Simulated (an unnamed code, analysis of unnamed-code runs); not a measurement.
# K2TiF6 (P-3m1): V_F, q = +1

Wanted: the geometry of V_F at charge +1 in K2TiF6 (P-3m1), and the states that it brings. We take a cell of 54 host atoms with 1 F taken out.

Calculated with the unnamed code; plane-wave PAW DFT, r2SCAN; relaxation and single points of a defect supercell at fixed charge in a uniform background.

## Step 1: Set-up

The cell holds 53 atoms: 12 K, 6 Ti and 35 F. Cell: a = 9.876 Å, b = 9.876 Å, c = 9.207 Å, α = 90.0°, β = 90.0°, γ = 120.0°. It derives from K2TiF6 (space group P-3m1). Nearest the centre at fractional (0.667, 0.491, 0.387): Ti35 at 1.87 Å, F47 at 2.60 Å, F49 at 2.60 Å, F12 at 2.70 Å, F16 at 2.70 Å, K6 at 2.79 Å, K1 at 2.87 Å, K2 at 2.87 Å. The cell carries charge +1.

Screening for the image-charge correction: ε∞ = (2.35, 2.35, 2.30), ε0 = (9.48, 9.48, 10.72), from a response run on this crystal (DFPT, PBEsol) at that run's own cell.

The cell's shortest repeat is 9.2 Å.

## Step 2: Geometry, r2SCAN

Each atom starts 0.05 Å or so off its site in a random direction: a symmetric start keeps its symmetry, and would miss off-centre moves and Jahn–Teller distortions. Forces are taken at the zone centre alone. The cell holds 1 electron fewer than the neutral one, with a uniform background that keeps it neutral on the whole.

qp1.relax_smeared/input.yaml

```yaml
crystal:
  lattice:
    - [8.55307385, 4.93811949, 0.0]
    - [-8.55307385, 4.93811949, 0.0]
    - [0.0, 0.0, 9.20712616]
  atoms:
    - { symbol: K, position: [0.0, 0.66666667, 0.35015226] }
    - { symbol: K, position: [0.33333333, 0.33333333, 0.35015226] }
    - { symbol: K, position: [0.66666667, 0.0, 0.35015226] }
    - { symbol: K, position: [0.0, 0.33333333, 0.14984774] }
    - { symbol: K, position: [0.33333333, 0.0, 0.14984774] }
    - { symbol: K, position: [0.66666667, 0.66666667, 0.14984774] }
    - { symbol: Ti, position: [0.0, 0.0, 0.0] }
    - { symbol: Ti, position: [0.33333333, 0.66666667, 0.0] }
    - { symbol: Ti, position: [0.66666667, 0.33333333, 0.0] }
    - { symbol: F, position: [0.15764019, 0.0, 0.38670694] }
    - { symbol: F, position: [0.49097353, 0.66666667, 0.38670694] }
    - { symbol: F, position: [0.82430686, 0.33333333, 0.38670694] }
    - { symbol: F, position: [0.0, 0.15764019, 0.38670694] }
    - { symbol: F, position: [0.33333333, 0.82430686, 0.38670694] }
    - { symbol: F, position: [0.17569314, 0.50902647, 0.38670694] }
    - { symbol: F, position: [0.50902647, 0.17569314, 0.38670694] }
    - { symbol: F, position: [0.84235981, 0.84235981, 0.38670694] }
    - { symbol: F, position: [0.15764019, 0.15764019, 0.11329306] }
    - { symbol: F, position: [0.49097353, 0.82430686, 0.11329306] }
    - { symbol: F, position: [0.82430686, 0.49097353, 0.11329306] }
    - { symbol: F, position: [0.17569314, 0.66666667, 0.11329306] }
    - { symbol: F, position: [0.50902647, 0.33333333, 0.11329306] }
    - { symbol: F, position: [0.84235981, 0.0, 0.11329306] }
    - { symbol: F, position: [0.0, 0.84235981, 0.11329306] }
    - { symbol: F, position: [0.33333333, 0.50902647, 0.11329306] }
    - { symbol: F, position: [0.66666667, 0.17569314, 0.11329306] }
    - { symbol: K, position: [0.0, 0.66666667, 0.85015226] }
    - { symbol: K, position: [0.33333333, 0.33333333, 0.85015226] }
    - { symbol: K, position: [0.66666667, 0.0, 0.85015226] }
    - { symbol: K, position: [0.0, 0.33333333, 0.64984774] }
    - { symbol: K, position: [0.33333333, 0.0, 0.64984774] }
    - { symbol: K, position: [0.66666667, 0.66666667, 0.64984774] }
    - { symbol: Ti, position: [0.0, 0.0, 0.5] }
    - { symbol: Ti, position: [0.33333333, 0.66666667, 0.5] }
    - { symbol: Ti, position: [0.66666667, 0.33333333, 0.5] }
    - { symbol: F, position: [0.15764019, 0.0, 0.88670694] }
    - { symbol: F, position: [0.49097353, 0.66666667, 0.88670694] }
    - { symbol: F, position: [0.82430686, 0.33333333, 0.88670694] }
    - { symbol: F, position: [0.0, 0.15764019, 0.88670694] }
    - { symbol: F, position: [0.33333333, 0.82430686, 0.88670694] }
    - { symbol: F, position: [0.66666667, 0.49097353, 0.88670694] }
    - { symbol: F, position: [0.17569314, 0.50902647, 0.88670694] }
    - { symbol: F, position: [0.50902647, 0.17569314, 0.88670694] }
    - { symbol: F, position: [0.84235981, 0.84235981, 0.88670694] }
    - { symbol: F, position: [0.15764019, 0.15764019, 0.61329306] }
    - { symbol: F, position: [0.49097353, 0.82430686, 0.61329306] }
    - { symbol: F, position: [0.82430686, 0.49097353, 0.61329306] }
    - { symbol: F, position: [0.17569314, 0.66666667, 0.61329306] }
    - { symbol: F, position: [0.50902647, 0.33333333, 0.61329306] }
    - { symbol: F, position: [0.84235981, 0.0, 0.61329306] }
    - { symbol: F, position: [0.0, 0.84235981, 0.61329306] }
    - { symbol: F, position: [0.33333333, 0.50902647, 0.61329306] }
    - { symbol: F, position: [0.66666667, 0.17569314, 0.61329306] }
  host:
    repeats: [1, 1, 2]
    atoms:
      - { symbol: K, position: [0.0, 0.66666667, 0.70030452] }
      - { symbol: K, position: [0.33333333, 0.33333333, 0.70030452] }
      # ... 25 more atoms of the perfect host
total_charge: 1
basis:
  ecutwfc: 500
  xc_grid: 2
hamiltonian:
  xc: r2scan
  pseudopotentials: { kind: paw, paw: { folder: soft_1 } }
kpoints:
  mp_grid: { grid: [1, 1, 1] }
scf:
  occupations: { method: fermi_dirac, width: 0.01 }
  max_iter: 60
output:
  forces: true
  charged_corrections:
    epsilon: [2.35, 2.35, 2.3]
    static_epsilon: [9.48, 9.48, 10.72]
    defect_position: [0.666667, 0.490974, 0.386707]
relax:
  f_tol: 0.01
  max_steps: 80
  random_displacement: { amplitude: 0.05, seed: 7631 }
checkpoint:
  write: "../qp1.relax_smeared.run"
  compress: false
  write_wavefunctions: true
  write_every: 100000
```

The run is started by

```sh
> dft run input.yaml --threads 4 --pin off --max-ram 11304MiB --backend cpu --events-out ev --progress --plain --runs-dir out
```

Numbers of over 12 decimals in the logs are rounded to 6 here.

Output:

```text
[... repeated set-up lines and file paths are left out, and long positions are rounded to six places ...]
Engine: dft, aarch64-unknown-linux-gnu
Pseudopotentials: kind: paw
Pseudopotential: K, paw, valence charge 9, recommended cutoff 500 eV (meta_gga), soft_1/K.paw
Pseudopotential: Ti, paw, valence charge 12, recommended cutoff 500 eV (meta_gga), soft_1/Ti.paw
Pseudopotential: F, paw, valence charge 7, recommended cutoff 500 eV (meta_gga), soft_1/F.paw
Functional definition: r2SCAN
  parameter k0 = 0.174
  parameter k1 = 0.065
  parameter a1 = 4.9479
  exchange = r2scan_x(k0 = k0, k1 = k1, a1 = a1)
  correlation = r2scan_c
Crystal: 53 atoms, lattice volume = 777.746 Å³
Basis set: ecut = 500 eV, 19761 PW (Γ), exchange–correlation on 150×150×144 points (8 copies of the dense FFT grid, shifted against one another)
Bands: 265, of which v1, the nominal top of the filled ones, is band 212 counted from 1 (211 counted from 0)
Symmetry: 1 space group operations
k-points: 1
Non-local potential: K, projectors of the file, l = 0: 3, l = 1: 2, l = 2: 2
Non-local potential: Ti, projectors of the file, l = 0: 3, l = 1: 2, l = 2: 3, l = 3: 1
Non-local potential: F, projectors of the file, l = 0: 2, l = 1: 2, l = 2: 1
PAW form: soft (Blöchl's): semilocal exchange-correlation on the pseudo side does not see the compensation charge
PAW frozen core: K, regenerated for the run's functional (the file was generated under x = pbe(κ = 0.804, μ = 0.219515), c = pbe(β = 0.066725))
PAW frozen core: Ti, regenerated for the run's functional (the file was generated under x = pbe(κ = 0.804, μ = 0.219515), c = pbe(β = 0.066725))
PAW frozen core: F, regenerated for the run's functional (the file was generated under x = pbe(κ = 0.804, μ = 0.219515), c = pbe(β = 0.066725))
PAW one-centre angular grid: K, 302 points (default); XC on 160 Gauss nodes
PAW one-centre angular grid: Ti, 590 points (default); XC on 160 Gauss nodes
PAW one-centre angular grid: F, 302 points (default); XC on 160 Gauss nodes
Initial density: superposition of atomic densities (chi_scale 0.1, normalization cell, long waves kept (reshape's long-wave potential 0.26 eV rms))
Initial wavefunctions: pseudopotential atomic-orbital guess
Functional: x = r2scan, c = r2scan; τ floored in thin density (d = 2e-4 eV/Å³)
SCF iter   1: F=—  HF=-61993.337122 eV  |F-HF|=—  |Δ(HF+E_count)|=         —  Δρ=1.14e-1  dr2=1.02e2  dr2_τ=2.22e0  ethr=3.10e-3  ⟨swp⟩=6.0  Hψ=997  notcnv=0  defer=21
preconditioner: auto → Resta (q_TF=auto, 2.466 Å⁻¹)  ε∞=4.1  [insulator: Δε(μ)=1.676 eV  Ē_g=14.299 eV  σ=0.010 eV  W_gap=1.00  n_scr=198 (ndim 8)  ℏωp=25.0 eV  f_vac=0.006  D(μ)=0.00/eV (n_scr^D=0)  ε∞_Penn≈4.1]
SCF iter   2: F=—  HF=-61973.928308 eV  |F-HF|=—  |Δ(HF+E_count)|=    1.94e1  Δρ=5.73e-2  dr2=3.13e1  dr2_τ=2.76e0  ethr=3.10e-3  ⟨swp⟩=4.0  Hψ=536  notcnv=0  defer=46
SCF iter   3: F=—  HF=-61968.021862 eV  |F-HF|=—  |Δ(HF+E_count)|=    5.91e0  Δρ=2.17e-2  dr2=7.38e0  dr2_τ=1.45e-1  ethr=3.10e-3  ⟨swp⟩=3.0  Hψ=445  notcnv=0  defer=46
SCF iter   4: F=—  HF=-61965.938437 eV  |F-HF|=—  |Δ(HF+E_count)|=    2.08e0  Δρ=1.38e-2  dr2=1.74e0  dr2_τ=9.73e-2  ethr=1.74e-3  ⟨swp⟩=3.0  Hψ=517  notcnv=0  defer=49
SCF iter   5: F=—  HF=-61965.711786 eV  |F-HF|=—  |Δ(HF+E_count)|=   2.27e-1  Δρ=6.57e-3  dr2=2.99e-1  dr2_τ=2.30e-2  ethr=4.11e-4  ⟨swp⟩=3.0  Hψ=525  notcnv=0  defer=49
SCF iter   6: F=—  HF=-61965.685703 eV  |F-HF|=—  |Δ(HF+E_count)|=   2.61e-2  Δρ=3.87e-3  dr2=1.49e-1  dr2_τ=8.03e-3  ethr=7.05e-5  ⟨swp⟩=3.0  Hψ=431  notcnv=0  defer=49
SCF iter   7: F=—  HF=-61965.661433 eV  |F-HF|=—  |Δ(HF+E_count)|=   2.43e-2  Δρ=1.25e-3  dr2=1.31e-2  dr2_τ=9.29e-4  ethr=3.52e-5  ⟨swp⟩=3.0  Hψ=525  notcnv=0  defer=49
SCF iter   8: F=—  HF=-61965.662340 eV  |F-HF|=—  |Δ(HF+E_count)|=   9.08e-4  Δρ=4.53e-4  dr2=1.64e-3  dr2_τ=1.02e-4  ethr=3.08e-6  ⟨swp⟩=3.0  Hψ=424  notcnv=0  defer=49
SCF iter   9: F=—  HF=-61965.664126 eV  |F-HF|=—  |Δ(HF+E_count)|=   1.79e-3  Δρ=3.05e-4  dr2=7.99e-4  dr2_τ=4.08e-5  ethr=3.88e-7  ⟨swp⟩=2.0  Hψ=423  notcnv=0  defer=49
SCF iter  10: F=—  HF=-61965.664052 eV  |F-HF|=—  |Δ(HF+E_count)|=   7.39e-5  Δρ=1.27e-4  dr2=1.63e-4  dr2_τ=9.14e-6  ethr=1.88e-7  ⟨swp⟩=2.0  Hψ=432  notcnv=0  defer=49
SCF iter  11: F=—  HF=-61965.664038 eV  |F-HF|=—  |Δ(HF+E_count)|=   1.34e-5  Δρ=5.49e-5  dr2=2.45e-5  dr2_τ=1.20e-6  ethr=3.83e-8  ⟨swp⟩=2.0  Hψ=432  notcnv=0  defer=49
SCF iter  12: F=—  HF=-61965.664037 eV  |F-HF|=—  |Δ(HF+E_count)|=   1.83e-6  Δρ=1.59e-5  dr2=2.50e-6  dr2_τ=2.09e-7  ethr=5.78e-9  ⟨swp⟩=2.0  Hψ=425  notcnv=0  defer=49
SCF iter  13: F=-61965.664038 eV  HF=-61965.664038 eV  |F-HF|=3.35e-9  |Δ(HF+E_count)|=   1.31e-6  Δρ=5.52e-6  dr2=3.05e-7  dr2_τ=1.57e-8  ethr=5.90e-10  ⟨swp⟩=3.0  Hψ=686  notcnv=0
SCF 1 converged in 13 iterations: F = -61965.664038 eV  dr2 = 3.05e-7
  greatest PAW one-centre occupation: 1.000 electrons in one spin orbital (limit 2), on the Ti atom at site 32 (counted from 0), in its partial waves of l = 1
relax step   1: F+E_penalty+E_count = -61965.66403789 eV  Δ(F+E_penalty+E_count) = +0.000e0 eV  max|allowed force component| = 3.656e0 eV/Å  Δτ_max = 0.0000 Å  (13 SCF iters, dr2 threshold 2.50e-6 eV, accepted)
[... the SCF cycles and remarks between the steps are left out from here to the last step ...]
relax step   2: F+E_penalty+E_count = -61967.10906460 eV  Δ(F+E_penalty+E_count) = -1.445e0 eV  max|allowed force component| = 1.639e0 eV/Å  Δτ_max = 0.1950 Å  (7 SCF iters, dr2 threshold 1.00e-4 eV, accepted)
relax step   3: F+E_penalty+E_count = -61967.65184386 eV  Δ(F+E_penalty+E_count) = -5.428e-1 eV  max|allowed force component| = 5.392e-1 eV/Å  Δτ_max = 0.2000 Å  (7 SCF iters, dr2 threshold 1.00e-4 eV, accepted)
relax step   4: F+E_penalty+E_count = -61967.71152083 eV  Δ(F+E_penalty+E_count) = -5.968e-2 eV  max|allowed force component| = 1.434e-1 eV/Å  Δτ_max = 0.1244 Å  (7 SCF iters, dr2 threshold 3.15e-5 eV, accepted)
relax step   5: F+E_penalty+E_count = -61967.71765687 eV  Δ(F+E_penalty+E_count) = -6.136e-3 eV  max|allowed force component| = 1.530e-2 eV/Å  Δτ_max = 0.0319 Å  (7 SCF iters, dr2 threshold 1.46e-6 eV, accepted)
relax step   6: F+E_penalty+E_count = -61967.71891411 eV  Δ(F+E_penalty+E_count) = -1.257e-3 eV  max|allowed force component| = 1.868e-2 eV/Å  Δτ_max = 0.0724 Å  (8 SCF iters, accepted)
relax step   7: F+E_penalty+E_count = -61967.71916629 eV  Δ(F+E_penalty+E_count) = -2.522e-4 eV  max|allowed force component| = 1.306e-2 eV/Å  Δτ_max = 0.0102 Å  (7 SCF iters, accepted)
[...]
relax step  14: F+E_penalty+E_count = -61967.73160515 eV  Δ(F+E_penalty+E_count) = -5.917e-4 eV  max|allowed force component| = 2.605e-2 eV/Å  Δτ_max = 0.0974 Å  (8 SCF iters, accepted)
relax step  15: F+E_penalty+E_count = -61967.73182127 eV  Δ(F+E_penalty+E_count) = -2.161e-4 eV  max|allowed force component| = 1.262e-2 eV/Å  Δτ_max = 0.0282 Å  (7 SCF iters, dr2 threshold 2.26e-7 eV, accepted)
relax step  16: F+E_penalty+E_count = -61967.73209604 eV  Δ(F+E_penalty+E_count) = -2.748e-4 eV  max|allowed force component| = 4.173e-3 eV/Å  Δτ_max = 0.0214 Å  (7 SCF iters, accepted)
relax step  17: F+E_penalty+E_count = -61967.73221421 eV  Δ(F+E_penalty+E_count) = -1.182e-4 eV  max|allowed force component| = 1.395e-2 eV/Å  Δτ_max = 0.0479 Å  (8 SCF iters, accepted)
relax step  18: F+E_penalty+E_count = -61967.73228608 eV  Δ(F+E_penalty+E_count) = -7.187e-5 eV  max|allowed force component| = 1.925e-2 eV/Å  Δτ_max = 0.0544 Å  (8 SCF iters, accepted)
relax step  19: F+E_penalty+E_count = -61967.73229217 eV  Δ(F+E_penalty+E_count) = -6.094e-6 eV  max|allowed force component| = 2.890e-2 eV/Å  Δτ_max = 0.0461 Å  (7 SCF iters, dr2 threshold 3.71e-7 eV, accepted)
relax step  20: F+E_penalty+E_count = -61967.73234515 eV  Δ(F+E_penalty+E_count) = -5.298e-5 eV  max|allowed force component| = 1.285e-2 eV/Å  Δτ_max = 0.0085 Å  (5 SCF iters, dr2 threshold 8.35e-7 eV, accepted)
relax step  21: F+E_penalty+E_count = -61967.73235896 eV  Δ(F+E_penalty+E_count) = -1.381e-5 eV  max|allowed force component| = 4.590e-3 eV/Å  Δτ_max = 0.0076 Å  (5 SCF iters, accepted)
SCF iter   1: F=—  HF=-61967.724620 eV  |F-HF|=—  |Δ(HF+E_count)|=         —  Δρ=4.32e-4  dr2=4.99e-4  dr2_τ=2.23e-2  ethr=1.30e-6  ⟨swp⟩=6.0  Hψ=738  notcnv=0  defer=28
SCF iter   2: F=—  HF=-61967.730620 eV  |F-HF|=—  |Δ(HF+E_count)|=   6.00e-3  Δρ=1.84e-4  dr2=7.55e-5  dr2_τ=2.37e-5  ethr=1.18e-7  ⟨swp⟩=2.0  Hψ=522  notcnv=0  defer=42
SCF iter   3: F=—  HF=-61967.732364 eV  |F-HF|=—  |Δ(HF+E_count)|=   1.74e-3  Δρ=7.11e-5  dr2=1.59e-5  dr2_τ=3.35e-6  ethr=1.78e-8  ⟨swp⟩=2.0  Hψ=404  notcnv=0  defer=42
SCF iter   4: F=—  HF=-61967.732370 eV  |F-HF|=—  |Δ(HF+E_count)|=   5.58e-6  Δρ=2.41e-5  dr2=2.78e-6  dr2_τ=4.25e-7  ethr=3.75e-9  ⟨swp⟩=2.0  Hψ=404  notcnv=0  defer=42
SCF iter   5: F=—  HF=-61967.732371 eV  |F-HF|=—  |Δ(HF+E_count)|=   1.25e-6  Δρ=8.19e-6  dr2=3.92e-7  dr2_τ=4.44e-8  ethr=6.55e-10  ⟨swp⟩=2.0  Hψ=387  notcnv=0  defer=42
SCF iter   6: F=—  HF=-61967.732371 eV  |F-HF|=—  |Δ(HF+E_count)|=   1.69e-7  Δρ=4.93e-6  dr2=1.32e-7  dr2_τ=1.42e-8  ethr=2.36e-11  ⟨swp⟩=4.0  Hψ=755  notcnv=0
SCF iter   7: F=-61967.732371 eV  HF=-61967.732371 eV  |F-HF|=9.32e-9  |Δ(HF+E_count)|=   3.24e-8  Δρ=1.43e-6  dr2=1.04e-8  dr2_τ=1.43e-9  ethr=2.36e-11  ⟨swp⟩=4.0  Hψ=690  notcnv=0
SCF 22 converged in 7 iterations: F = -61967.732371 eV  dr2 = 1.04e-8
relax step  22: F+E_penalty+E_count = -61967.73237122 eV  Δ(F+E_penalty+E_count) = -1.226e-5 eV  max|allowed force component| = 2.283e-3 eV/Å  Δτ_max = 0.0175 Å  (7 SCF iters, accepted)
NSCF: frozen V_eff on 1 k-points
the band table was solved once a step of the walk had ended and its energy, with any forces and stress, was formed, with the checks that follow a solve (999 applications of the Hamiltonian). They found nothing against the state; [...]
iter 1 solved again at ethr=2.46e-12 eV; its pass at ethr=3.10e-3 eV (dr2=1.04e-8 eV) is discarded
SCF iter   1: F=—  HF=-61967.732371 eV  |F-HF|=—  |Δ(HF+E_count)|=         —  Δρ=1.43e-6  dr2=1.04e-8  dr2_τ=1.43e-9  ethr=2.46e-12  ⟨swp⟩=2.0  Hψ=937  notcnv=0
SCF iter   2: F=-61967.732371 eV  HF=-61967.732371 eV  |F-HF|=4.68e-9  |Δ(HF+E_count)|=   6.06e-9  Δρ=8.12e-7  dr2=4.64e-9  dr2_τ=4.19e-10  ethr=2.46e-12  ⟨swp⟩=3.0  Hψ=537  notcnv=0
SCF 23 converged in 2 iterations: F = -61967.732371 eV  dr2 = 4.64e-9
NSCF: frozen V_eff on 1 k-points
the band table was solved once a step of the walk had ended and its energy, with any forces and stress, was formed, with the checks that follow a solve (803 applications of the Hamiltonian). They found nothing against the state; [...]
SCF converged after 2 iterations
Free energy (F): -61967.732371 eV
Harris-Foulkes:  -61967.732371 eV  (|F-HF|=4.68e-9)
Internal energy: -61967.732371 eV  (E = F + TS)
E sigma→0 (E₀):  -61967.732371 eV
Fermi energy:    3.582874 eV
--- Per-component energies (eV) ---
  E_band       = -4418.611111
  E_kinetic    = 11685.848024
  E_local      = -36866.546438  (includes V_loc(G=0)·N_el)
  E_nonlocal   = 3507.082700
  E_hartree    = 13966.484611
  E_xc         = -4968.636394
  E_vxc        = -7153.031499  (∫ρ·V_xc dr)
  E_paw        = -22996.287524  (= ΣΔE_a)
  E_vpaw       = -4015.678372  (= ΣTr[D̂ρ^β])
  E_aug_tail   = 0.009883  (compensation charges beyond the density's cutoff)
  E_vtau       = 490.735396  (kinetic-family band-sum trace: ∫τ·v_τ [+ j·A + Jᵃ·Aᵃ] dr)
  E_ewald      = -26290.713562
  E_core_change = -4.973671  (= ΣΔE_core)
  E_smearing   = -0.000000  (= −TS)
  E_closure    = 0.000000  (closes the sum)
  E_deformation_potential = 13.207756  (in the stress; not in F)
  Σ components = -61967.732371   (vs F -61967.732371, Δ=0.00e0)
--- Forces (eV/Å), atoms counted from 1 ---
  atom   1  K      0.00021680     0.00094195     0.00006947
  atom   2  K     -0.00093990    -0.00070383    -0.00002298
  [... 3 atoms left out ...]
  atom   6  K     -0.00092937     0.00046334    -0.00002891
  [... 5 atoms left out ...]
  atom  12  F     -0.00013335     0.00028268     0.00003947
  [... 3 atoms left out ...]
  atom  16  F      0.00008349     0.00010780     0.00021303
  [... 3 atoms left out ...]
  atom  20  F     -0.00034105     0.00043453     0.00056900
  [... 1 atom left out ...]
  atom  22  F     -0.00018561    -0.00005514     0.00000232
  [... 12 atoms left out ...]
  atom  35  Ti    -0.00231406     0.00020250     0.00089072
  [... 11 atoms left out ...]
  atom  47  F      0.00017991    -0.00108307    -0.00044230
  [... 1 atom left out ...]
  atom  49  F      0.00101461     0.00090697    -0.00061426
  [... 4 atoms left out ...]
  max |Σ_I F_I| component: 3.45e-3 eV/Å
--- Charged-cell corrections in eV (Makov–Payne, q = +1.000 e, ε = [9.480, 9.480, 10.720]) ---
  F (periodic)     = -61967.732371  (uncorrected; the corrections below are reported, never added to it)
  E_corr1          = +0.226522  (monopole, q²α_M/2ε̄L, of the cell on which ε is isotropic)
  F Makov-Payne    = -61967.505849  (F + E_corr1; no measured alignment; for a localised charge, not one spread in a band: unchecked)
  no potential alignment in this run, which stands beside a crystal: run the host's input off dft write-host-input, and read the two finished runs by dft place-levels (neither reads a slab, a wire or a sheet, whose cell leaves a vacuum)
--- Band table (eV) ---
  k-point 0: bands = ["-56.8252", "-56.2329", "-56.1524", "-56.1211", [... 257 left out ...] "13.5009", "13.5219", "13.5711", "13.6084"]
--- Relaxed structure (22 steps of the walk, 20 accepted, 0 SCFs on fresh bases) ---
  F+E_penalty+E_count = -61967.73237122 eV   max|allowed force component| = 2.283e-3 eV/Å
  atoms:
    - { symbol: K, position: [0.018530, 0.679193, 0.342424] }
    - { symbol: K, position: [0.316960, 0.327595, 0.347393] }
    [... 3 atoms left out ...]
    - { symbol: K, position: [0.669096, 0.672924, 0.139048] }
    [... 5 atoms left out ...]
    - { symbol: F, position: [0.823326, 0.315539, 0.404793] }
    [... 3 atoms left out ...]
    - { symbol: F, position: [0.518410, 0.184918, 0.367266] }
    [... 3 atoms left out ...]
    - { symbol: F, position: [0.822679, 0.492527, 0.121806] }
    [... 1 atom left out ...]
    - { symbol: F, position: [0.517724, 0.345069, 0.116825] }
    [... 12 atoms left out ...]
    - { symbol: Ti, position: [0.655894, 0.307008, 0.502395] }
    [... 11 atoms left out ...]
    - { symbol: F, position: [0.765882, 0.518941, 0.507199] }
    [... 1 atom left out ...]
    - { symbol: F, position: [0.497033, 0.318227, 0.597188] }
    [... 4 atoms left out ...]
```

The job ended after 3.7 min (4 threads of Arm Neoverse V1, shared host; peak memory 1.3 GiB; 14 min of CPU time).

Relaxation path:

```csv
step,energy less that of the first step (eV),largest force component (eV/Å)
1,0.0000,3.6561
2,-1.4450,1.6388
3,-1.9878,0.5392
4,-2.0475,0.1434
5,-2.0536,0.0153
6,-2.0549,0.0187
7,-2.0551,0.0131
8,-2.0615,0.0180
9,-2.0620,0.0203
10,-2.0662,0.0121
11,-2.0648,0.1884
12,-2.0659,0.0371
13,-2.0670,0.0070
14,-2.0676,0.0260
15,-2.0678,0.0126
16,-2.0681,0.0042
17,-2.0682,0.0139
18,-2.0682,0.0193
19,-2.0683,0.0289
20,-2.0683,0.0129
21,-2.0683,0.0046
22,-2.0683,0.0023
```

Relaxation steps 11, 12 were tried and not accepted.

The atoms that moved most (Å, from the sites as typed, ahead of the random displacement, the mean shift of all atoms taken out):

```csv
atom,dx,dy,dz,length
F47,-0.743,-0.148,-0.968,1.229
F12,0.140,-0.090,0.175,0.241
Ti35,0.129,-0.180,0.031,0.224
F53,-0.044,0.026,0.207,0.214
F16,-0.003,0.095,-0.170,0.195
F49,0.022,-0.131,-0.140,0.193
K30,0.166,0.047,0.054,0.181
K31,-0.007,-0.145,0.104,0.179
```

The largest force component ends at 0.0023 eV/Å, within the tolerance of 0.01 eV/Å. The energy fell by 2.07 eV, counted from the randomly displaced start.

Neighbours of the ideal centre at the end:

```csv
atom,distance (Å)
F47,1.413
Ti35,2.062
F49,2.572
F16,2.624
F12,2.847
F22,2.880
F20,2.881
K6,2.896
F11,2.935
F17,2.953
```

(Continued in part 2 of 2.)

[Logs are printed without paths, hosts, clocks, repeated set-up lines and the standing remarks that a program may print on its own settings, such as how far it seeks lower states.]

[Hosts, paths, dates, database ids (printed as entryN), source tags and the programs' standing remarks are cut or masked in the printed files.]

[A defect's name tells the site on which it was built; relaxed atoms can leave that site.]

[For some hosts the program warned that the k-mesh of the response run may be too coarse for force constants and the static dielectric constant; such warnings are not shown here.]
